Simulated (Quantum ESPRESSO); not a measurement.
# Monolayer T-PtSe2: surface electronic structure, part 11 of 12

Wanted: the bands by layer, the work function or ionisation potential, and valence spectra of monolayer T-PtSe2.

From the literature, measured:
- Band energy, conduction band minimum above the Fermi level, 1 ML: 0.24 eV (scanning tunnelling spectroscopy; MBE-grown monolayer islands on bilayer graphene; relative to Fermi level, set by substrate work function and charge transfer from graphene; average over islands). “Atomic-layer controlled THz Spintronic emission from Epitaxially grown Two dimensional PtSe2/ferromagnet heterostructures”, 2023, arxiv:2305.06895.
- Core-level shift, Se 3d shift between 1H and 1T PtSe2 (magnitude; sign not stated in text): 0.4 eV (in-situ synchrotron XPS; 1T monolayer on Pt(111) annealed at 400 C to the 1H/1T pattern; Mixed 1H/1T film with Se loss on Pt(111); new peaks assigned to 1H by analogy with MoTe2; sign of shift not stated.). “Intrinsically patterned two-dimensional materials for selective adsorption of molecules and nanoclusters”, 2020, arxiv:2004.02433.
- Band energy, valence band maximum of the first layer, energy below the Fermi level: 1.47 eV (scanning tunnelling spectroscopy; MBE-grown first layer on HOPG; 77 K; Relative to the Fermi level, which depends on substrate and doping; not an intrinsic band energy). “Precise Layer-Dependent Electronic Structure of MBE-Grown PtSe2”, 2021, arxiv:2105.03334.

Quantum ESPRESSO 7.5; DFT, PBE, plane waves, ultrasoft GBRV pseudopotentials, scalar-relativistic (the session's first sound run).

So far, gap on the k-mesh (eV): step 5 (relaxation) 1.66; step 6 (self-consistent run) 1.40; step 9 (with spin–orbit coupling: self-consistent run) 1.22; step 12 (with LDA: self-consistent run) 1.33.

**15. Constant-energy maps: self-consistent run**

This step: DFT, PBE, plane waves, ultrasoft GBRV pseudopotentials, scalar-relativistic (Quantum ESPRESSO 7.5).

Analysers record intensity over the zone at fixed energy, so the same weights are taken on a square grid of wave vectors.

File scf.in:

```
&control
  calculation = 'scf'
  prefix = 'pes'
  outdir = './tmp'
  pseudo_dir = './pp'
  tprnfor = .true.
/
&system
  ibrav = 0
  nat = 3
  ntyp = 2
  ecutwfc = 40.0
  ecutrho = 200.0
  occupations = 'smearing'
  nbnd = 22
  smearing = 'fd'
  degauss = 0.00147
/
&electrons
  conv_thr = 3e-09
  mixing_beta = 0.3
  electron_maxstep = 120
  mixing_mode = 'local-TF'
/
ATOMIC_SPECIES
Se 78.9710 se_pbe_v1.uspp.F.UPF
Pt 195.0840 pt_pbe_v1.4.uspp.F.UPF
CELL_PARAMETERS angstrom
 3.723999940 0.000000000 0.000000000
 -1.861999970 3.225077040 0.000000000
 0.000000000 0.000000000 17.531001550
ATOMIC_POSITIONS crystal
Se 0.333333330 0.666666670 0.574849780
Pt 0.000000000 0.000000000 0.500000000
Se 0.666666670 0.333333330 0.425150220
K_POINTS automatic
12 12 1 0 0 0
```

Run with:

```bash
$ OMP_NUM_THREADS=1 mpirun -n 8 pw.x -nk 8 -in scf.in > scf.out
```

Log:

```text
[banner, memory and clock lines left out]
Program PWSCF v.7.5 starts

          URL

     Message from routine setup:
     using ibrav=0 with symmetry is DISCOURAGED, use correct ibrav instead

     G-vector sticks info

     bravais-lattice index     =            0
     lattice parameter (alat)  =       7.0373  a.u.
     unit-cell volume          =    1420.8659 (a.u.)^3
     number of atoms/cell      =            3
     number of atomic types    =            2
     number of electrons       =        28.00
     number of Kohn-Sham states=           22
     kinetic-energy cutoff     =      40.0000  Ry
     charge density cutoff     =     200.0000  Ry
     scf convergence threshold =      3.0E-09
     mixing beta               =       0.3000
     number of iterations used =            8  local-TF  mixing
     Exchange-correlation=  SLA  PW   PBX  PBC
                           (   1   4   3   4   0   0   0)

     celldm(1)=   7.037340  celldm(2)=   0.000000  celldm(3)=   0.000000
     celldm(4)=   0.000000  celldm(5)=   0.000000  celldm(6)=   0.000000

     crystal axes: (cart. coord. in units of alat)
               a(1) = (   1.000000   0.000000   0.000000 )
               a(2) = (  -0.500000   0.866025   0.000000 )
               a(3) = (   0.000000   0.000000   4.707573 )

     reciprocal axes: (cart. coord. in units 2 pi/alat)
               b(1) = (  1.000000  0.577351 -0.000000 )
               b(2) = (  0.000000  1.154701  0.000000 )
               b(3) = (  0.000000 -0.000000  0.212424 )

     PseudoPot. # 1 for Se read from file:
     ./pp/se_pbe_v1.uspp.F.UPF
     Pseudo is Ultrasoft + core correction, Zval =  6.0
     Generated by new atomic code, or converted to UPF format
     Using radial grid of  877 points,  6 beta functions with:
                l(1) =   0
                l(2) =   0
                l(3) =   1
                l(4) =   1
                l(5) =   2
                l(6) =   2
     Q(r) pseudized with  8 coefficients,  rinner =    1.300   1.300   1.300
                                                       1.300   1.300

     PseudoPot. # 2 for Pt read from file:
     ./pp/pt_pbe_v1.4.uspp.F.UPF
     Pseudo is Ultrasoft + core correction, Zval = 16.0
     Generated by new atomic code, or converted to UPF format
     Using radial grid of  985 points,  6 beta functions with:
                l(1) =   0
                l(2) =   0
                l(3) =   1
                l(4) =   1
                l(5) =   2
                l(6) =   2
     Q(r) pseudized with  8 coefficients,  rinner =    1.300   1.300   1.300
                                                       1.300   1.300

     atomic species   valence    mass     pseudopotential
     Se                6.00    78.97100     Se( 1.00)
     Pt               16.00   195.08400     Pt( 1.00)

     12 Sym. Ops., with inversion, found

   Cartesian axes

     site n.     atom                  positions (alat units)
         1        Se     tau(   1) = (  -0.0000000   0.5773500   2.7061473  )
         2        Pt     tau(   2) = (   0.0000000   0.0000000   2.3537865  )
         3        Se     tau(   3) = (   0.5000000   0.2886750   2.0014257  )

     number of k points=    19  Fermi-Dirac smearing, width (Ry)=  0.0015
                       cart. coord. in units 2pi/alat
        k(    1) = (   0.0000000   0.0000000   0.0000000), wk =   0.0138889
        k(    2) = (   0.0000000   0.0962251   0.0000000), wk =   0.0833333
        k(    3) = (   0.0000000   0.1924502   0.0000000), wk =   0.0833333
        k(    4) = (   0.0000000   0.2886753   0.0000000), wk =   0.0833333
        k(    5) = (   0.0000000   0.3849004   0.0000000), wk =   0.0833333
        k(    6) = (   0.0000000   0.4811254   0.0000000), wk =   0.0833333
        k(    7) = (   0.0000000  -0.5773505   0.0000000), wk =   0.0416667
        k(    8) = (   0.0833333   0.1443376   0.0000000), wk =   0.0833333
        k(    9) = (   0.0833333   0.2405627   0.0000000), wk =   0.1666667
        k(   10) = (   0.0833333   0.3367878   0.0000000), wk =   0.1666667
        k(   11) = (   0.0833333   0.4330129   0.0000000), wk =   0.1666667
        k(   12) = (   0.0833333   0.5292380   0.0000000), wk =   0.1666667
        k(   13) = (   0.1666667   0.2886753   0.0000000), wk =   0.0833333
        k(   14) = (   0.1666667   0.3849004   0.0000000), wk =   0.1666667
        k(   15) = (   0.1666667   0.4811254   0.0000000), wk =   0.1666667
        k(   16) = (   0.1666667   0.5773505   0.0000000), wk =   0.0833333
        k(   17) = (   0.2500000   0.4330129   0.0000000), wk =   0.0833333
        k(   18) = (   0.2500000   0.5292380   0.0000000), wk =   0.1666667
        k(   19) = (   0.3333333   0.5773505   0.0000000), wk =   0.0277778

     Dense  grid:    67793 G-vectors     FFT dimensions: (  32,  32, 150)

     Smooth grid:    48499 G-vectors     FFT dimensions: (  30,  30, 135)

     Initial potential from superposition of free atoms

     starting charge      27.4998, renormalised to      28.0000

     negative rho (up, down):  1.857E-01 0.000E+00
     Starting wfcs are   20 randomized atomic wfcs +    2 random wfcs

     per-process dynamical memory:    65.7 Mb

     Self-consistent Calculation

     iteration #  1     ecut=    40.00 Ry     beta= 0.30
     Davidson diagonalization with overlap
     ethr =  1.00E-02,  avg # of iterations =  7.9

     negative rho (up, down):  1.759E-01 0.000E+00

     total energy              =    -298.07453695 Ry
     estimated scf accuracy    <       2.11460438 Ry

     iteration #  2     ecut=    40.00 Ry     beta= 0.30
     Davidson diagonalization with overlap
     ethr =  7.55E-03,  avg # of iterations =  1.0

     negative rho (up, down):  1.683E-01 0.000E+00

     total energy              =    -297.85957128 Ry
     estimated scf accuracy    <       0.75939151 Ry

     iteration #  3     ecut=    40.00 Ry     beta= 0.30
     Davidson diagonalization with overlap
     ethr =  2.71E-03,  avg # of iterations =  2.0

     negative rho (up, down):  1.761E-01 0.000E+00

     total energy              =    -297.98436997 Ry
     estimated scf accuracy    <       0.01098368 Ry

     iteration #  4     ecut=    40.00 Ry     beta= 0.30
     Davidson diagonalization with overlap
     ethr =  3.92E-05,  avg # of iterations =  6.3

     negative rho (up, down):  1.827E-01 0.000E+00

     total energy              =    -297.98542586 Ry
     estimated scf accuracy    <       0.00633066 Ry

     iteration #  5     ecut=    40.00 Ry     beta= 0.30
     Davidson diagonalization with overlap
     ethr =  2.26E-05,  avg # of iterations =  2.0

     negative rho (up, down):  1.809E-01 0.000E+00

     total energy              =    -297.98584227 Ry
     estimated scf accuracy    <       0.00042044 Ry

     iteration #  6     ecut=    40.00 Ry     beta= 0.30
     Davidson diagonalization with overlap
     ethr =  1.50E-06,  avg # of iterations =  6.4

     negative rho (up, down):  1.781E-01 0.000E+00

     total energy              =    -297.98586754 Ry
     estimated scf accuracy    <       0.00012188 Ry

     iteration #  7     ecut=    40.00 Ry     beta= 0.30
     Davidson diagonalization with overlap
     ethr =  4.35E-07,  avg # of iterations =  6.3

     negative rho (up, down):  1.779E-01 0.000E+00

     total energy              =    -297.98589113 Ry
     estimated scf accuracy    <       0.00005136 Ry

     iteration #  8     ecut=    40.00 Ry     beta= 0.30
     Davidson diagonalization with overlap
     ethr =  1.83E-07,  avg # of iterations =  4.1

     negative rho (up, down):  1.757E-01 0.000E+00

     total energy              =    -297.98583641 Ry
     estimated scf accuracy    <       0.00009612 Ry

     iteration #  9     ecut=    40.00 Ry     beta= 0.30
     Davidson diagonalization with overlap
     ethr =  1.83E-07,  avg # of iterations =  7.5

     negative rho (up, down):  1.755E-01 0.000E+00

     total energy              =    -297.98584743 Ry
     estimated scf accuracy    <       0.00000397 Ry

     iteration # 10     ecut=    40.00 Ry     beta= 0.30
     Davidson diagonalization with overlap
     ethr =  1.42E-08,  avg # of iterations =  3.0

     negative rho (up, down):  1.755E-01 0.000E+00

     total energy              =    -297.98584914 Ry
     estimated scf accuracy    <       0.00000102 Ry

     iteration # 11     ecut=    40.00 Ry     beta= 0.30
     Davidson diagonalization with overlap
     ethr =  3.64E-09,  avg # of iterations =  2.6

     negative rho (up, down):  1.755E-01 0.000E+00

     total energy              =    -297.98584941 Ry
     estimated scf accuracy    <       0.00000008 Ry

     iteration # 12     ecut=    40.00 Ry     beta= 0.30
     Davidson diagonalization with overlap
     ethr =  2.74E-10,  avg # of iterations =  3.3

     negative rho (up, down):  1.755E-01 0.000E+00

     total energy              =    -297.98584950 Ry
     estimated scf accuracy    <       0.00000003 Ry

     iteration # 13     ecut=    40.00 Ry     beta= 0.30
     Davidson diagonalization with overlap
     ethr =  9.17E-11,  avg # of iterations =  1.7

     negative rho (up, down):  1.755E-01 0.000E+00

     End of self-consistent calculation

          k = 0.0000 0.0000 0.0000 (  6049 PWs)   bands (ev):

   -53.8689 -53.8689 -53.8091 -15.1411 -13.3442  -6.2141  -6.2140  -6.2072
    -3.9722  -3.9722  -2.3675  -1.7418  -1.1341  -1.1341   1.8470   1.8470
     3.3495   4.0999   4.3434   4.4844   5.8159   6.3451

          k = 0.0000 0.0962 0.0000 (  6011 PWs)   bands (ev):

   -53.8696 -53.8690 -53.8089 -15.0664 -13.3496  -6.2272  -6.1688  -6.1327
    -4.0762  -4.0270  -2.6171  -1.6108  -1.1817  -1.1312   1.3522   1.7338
     3.5872   4.2298   4.5087   4.9267   5.8903   6.4160

          k = 0.0000 0.1925 0.0000 (  6034 PWs)   bands (ev):

   -53.8718 -53.8696 -53.8086 -14.8519 -13.3657  -6.2403  -6.0486  -5.9247
    -4.4564  -4.1397  -3.0752  -1.3621  -1.3037  -1.2045   0.5247   1.5293
     4.0769   4.5120   4.9631   5.2137   6.1065   6.5672

          k = 0.0000 0.2887 0.0000 (  6046 PWs)   bands (ev):

   -53.8747 -53.8703 -53.8082 -14.5287 -13.3913  -6.2353  -5.9032  -5.6959
    -5.0115  -4.1923  -3.3395  -1.7233  -1.4873  -1.3678   0.2644   1.4386
     4.3805   4.6919   5.0576   5.5869   6.5356   6.8825

          k = 0.0000 0.3849 0.0000 (  6066 PWs)   bands (ev):

   -53.8776 -53.8710 -53.8078 -14.1571 -13.4238  -6.4920  -5.8023  -5.6872
    -4.9644  -4.0691  -3.4070  -2.4959  -1.9734  -1.6979   0.6654   1.4825
     3.8654   5.2921   5.5600   5.9510   6.5697   7.3331

          k = 0.0000 0.4811 0.0000 (  6090 PWs)   bands (ev):

   -53.8797 -53.8715 -53.8075 -13.8333 -13.4614  -6.9961  -5.7692  -5.4014
    -4.7566  -3.7446  -3.2928  -3.1774  -2.5423  -2.1737   1.1041   1.5602
     3.6175   5.2443   6.1992   6.3464   7.2309   7.6082

          k = 0.0000-0.5774 0.0000 (  6060 PWs)   bands (ev):

   -53.8805 -53.8717 -53.8073 -13.6871 -13.4921  -7.2113  -5.7659  -5.0587
    -4.8874  -3.4281  -3.4224  -3.0748  -2.9405  -2.5361   1.2797   1.5941
     3.5799   5.0666   6.5047   7.0283   7.4516   7.5001

          k = 0.0833 0.1443 0.0000 (  6019 PWs)   bands (ev):

   -53.8710 -53.8694 -53.8087 -14.9217 -13.3603  -6.2326  -6.0929  -5.9918
    -4.2268  -4.2059  -2.9660  -1.4066  -1.2700  -1.1774   0.8344   1.4413
     3.9439   4.4263   4.8278   5.5459   5.8353   6.5359

          k = 0.0833 0.2406 0.0000 (  6045 PWs)   bands (ev):

[...]
4.4437   4.7436   5.2011   5.4403   6.4300   6.7378

          k = 0.0833 0.3368 0.0000 (  6064 PWs)   bands (ev):

[...]
4.4208   5.0832   5.3451   6.0087   6.6627   7.1842

          k = 0.0833 0.4330 0.0000 (  6075 PWs)   bands (ev):

[...]
3.9842   5.6137   5.8835   6.2796   6.9341   7.5708

          k = 0.0833 0.5292 0.0000 (  6090 PWs)   bands (ev):

[...]
3.8184   5.4899   6.5351   6.8394   7.5147   7.5553

          k = 0.1667 0.2887 0.0000 (  6063 PWs)   bands (ev):

[...]
4.9511   5.0967   5.2329   5.9822   6.6974   7.2755

          k = 0.1667 0.3849 0.0000 (  6084 PWs)   bands (ev):

[...]
4.7591   5.5478   5.6929   6.6387   7.0645   7.5305

          k = 0.1667 0.4811 0.0000 (  6085 PWs)   bands (ev):

[...]
4.4423   5.9899   6.4369   6.9916   7.4268   7.8813

          k = 0.1667 0.5774 0.0000 (  6081 PWs)   bands (ev):

   -53.8795 -53.8735 -53.8072 -13.5933 -13.4919  -6.9367  -5.9203  -5.1331
    -4.6799  -4.4666  -3.4780  -3.4104  -2.3375  -2.0947   0.8194   1.1165
     4.3517   6.1554   6.9826   7.1865   7.3401   7.8698

          k = 0.2500 0.4330 0.0000 (  6077 PWs)   bands (ev):

   -53.8783 -53.8739 -53.8073 -13.7364 -13.4551  -6.5061  -5.9400  -5.5259
    -4.8151  -4.6807  -3.3443  -3.0301  -2.5312  -1.5617   0.4037   1.0981
     4.9395   5.7571   6.4630   7.3631   7.6740   7.9320

          k = 0.2500 0.5292 0.0000 (  6104 PWs)   bands (ev):

   -53.8784 -53.8752 -53.8072 -13.5518 -13.4779  -6.6139  -5.9715  -5.6059
    -4.6605  -4.5861  -3.5418  -3.3253  -2.3314  -1.8846   0.5262   0.9589
     4.8578   6.3919   7.0898   7.4192   7.8842   8.1949

          k = 0.3333 0.5774 0.0000 (  6111 PWs)   bands (ev):

   -53.8770 -53.8770 -53.8071 -13.4846 -13.4846  -6.3815  -5.9912  -5.9912
    -4.5623  -4.5623  -3.6449  -3.3690  -2.0951  -2.0951   0.6723   0.6723
     4.9722   7.0242   7.0242   7.6525   7.8253   8.3196

     the Fermi energy is    -0.2835 ev

!    total energy              =    -297.98584954 Ry
     estimated scf accuracy    <          1.6E-09 Ry
     smearing contrib. (-TS)   =      -0.00000000 Ry
     internal energy E=F+TS    =    -297.98584954 Ry

     The total energy is F=E-TS. E is the sum of the following terms:
     one-electron contribution =    -877.36207323 Ry
     hartree contribution      =     442.57424150 Ry
     xc contribution           =    -116.24360286 Ry
     ewald contribution        =     253.04558504 Ry

     convergence has been achieved in  13 iterations

     negative rho (up, down):  1.755E-01 0.000E+00

     Forces acting on atoms (cartesian axes, Ry/au):

     atom    1 type  1   force =     0.00000000   -0.00000000    0.00374896
     atom    2 type  2   force =     0.00000000    0.00000000    0.00000000
     atom    3 type  1   force =     0.00000000    0.00000000   -0.00374896

     Total force =     0.005302     Total SCF correction =     0.000025

     XML data file, charge density, pseudopotentials, collected wavefunctions

                                        0.00s GPU  (     176 calls)
```

The job ended after 14 s (8 MPI ranks of Arm Neoverse V2, shared host; 1.8 min of CPU time).

This step gave:

| Item | Value |
| --- | --- |
| free energy | -4054.3040 eV |
| Fermi energy | -0.2835 eV |
| gap on the k-mesh | 1.396 eV |

(Continued in part 12 of 12.)

[Logs are printed without paths, hosts, clocks, repeated set-up lines and the standing remarks that a program may print on its own settings, such as how far it seeks lower states.]

[Hosts, paths, dates, database ids (printed as entryN), source tags and the programs' standing remarks are cut or masked in the printed files.]

[Maps of the electrostatic potential energy from the unnamed code leave out the sawtooth potential of an applied field or a dipole correction, so their vacuum need not be flat; work functions include it.]
